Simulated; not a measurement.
## PbS (Galena): the band gap under zero-point and thermal motion: cost of one run

DFT PBE, scalar-relativistic, plane waves, PAW. The cell holds 54 atoms.

The database entry behind the starting cell differs from later determinations by our own check (about 0.1 % short), so it need not match the best structure at ambient conditions.

input.yaml

```yaml
crystal:
  lattice:
    - [0.0, 8.89725, 8.89725]
    - [8.89725, 0.0, 8.89725]
    - [8.89725, 8.89725, 0.0]
  atoms:
    - { symbol: Pb, position: [0.0, 0.0, 0.0] }
    - { symbol: Pb, position: [0.3333333333, 0.0, 0.0] }
    - { symbol: Pb, position: [0.6666666667, 0.0, 0.0] }
[... 45 atom lines left out ...]
    - { symbol: S, position: [0.1666666667, 0.5, 0.8333333333] }
    - { symbol: S, position: [0.5, 0.5, 0.8333333333] }
    - { symbol: S, position: [0.8333333333, 0.5, 0.8333333333] }
    - { symbol: S, position: [0.1666666667, 0.8333333333, 0.8333333333] }
    - { symbol: S, position: [0.5, 0.8333333333, 0.8333333333] }
    - { symbol: S, position: [0.8333333333, 0.8333333333, 0.8333333333] }
kpoints:
  mp_grid: { grid: [2, 2, 2] }
hamiltonian:
  xc: pbe
scf:
  occupations: { method: gaussian, width: 0.01 }
  n_extra_bands: 13
output:
  stress: true
  eigenvalues: true
  eigenstates:
    kpoints:
      - [0.0, 0.5, 0.0]
      - [0.5, 0.0, 0.0]
      - [0.0, 0.0, 0.5]
      - [0.0, 0.5, 0.0]
      - [0.5, 0.0, 0.0]
      - [0.0, 0.0, 0.5]
```

Started as:

```sh
$ dft run input.yaml --threads 8 --pin off --max-ram 16384MiB --backend cpu --events-out ev --progress --plain --runs-dir out
```

The cutoff in use is 420 eV. For reference, a run of the same kind (16 atoms, 14 k-points, 88 bands and 8,099 plane waves; 7 SCF cycles) took 22 s and 1.7 GiB on the same hardware.

What time and memory should one allow on 8 threads of Arm Neoverse N1, shared host?

A cutoff of 420 eV is a sphere of radius 10.5 Å⁻¹, so a cell of 1409 Å³ holds about V·G³/6π² = 27,529 plane waves. At two electrons a band, the 540 electrons need 270 bands, and 13 more are carried. Symmetry cuts the 2×2×2 mesh from 8 to 3 points. The run has 3 k-points, 283 bands and 27,581 plane waves. Taking the work of a cycle as k-points × spins × bands × plane waves, that is 2.3 times the reference, or 52 s at the reference's 7 cycles. The run needed 6 SCF cycles, which makes it about 44 s. One copy of the wavefunctions takes 0.35 GiB at 16 bytes a coefficient, against 0.15 GiB in the reference; grids, projectors and work arrays come on top. Measured: about 82 s, with a peak of 11 GiB. The run took longer than the estimate, which leaves out the steps that grow as the square of the band count.

[Launcher and loader lines and one remark on files are left out of these logs.]

[Logs are printed without paths, hosts, clocks, repeated set-up lines and the standing remarks that a program may print on its own settings, such as how far it seeks lower states.]

[Hosts, paths, dates, database ids (printed as entryN), source tags and the programs' standing remarks are cut or masked in the printed files.]
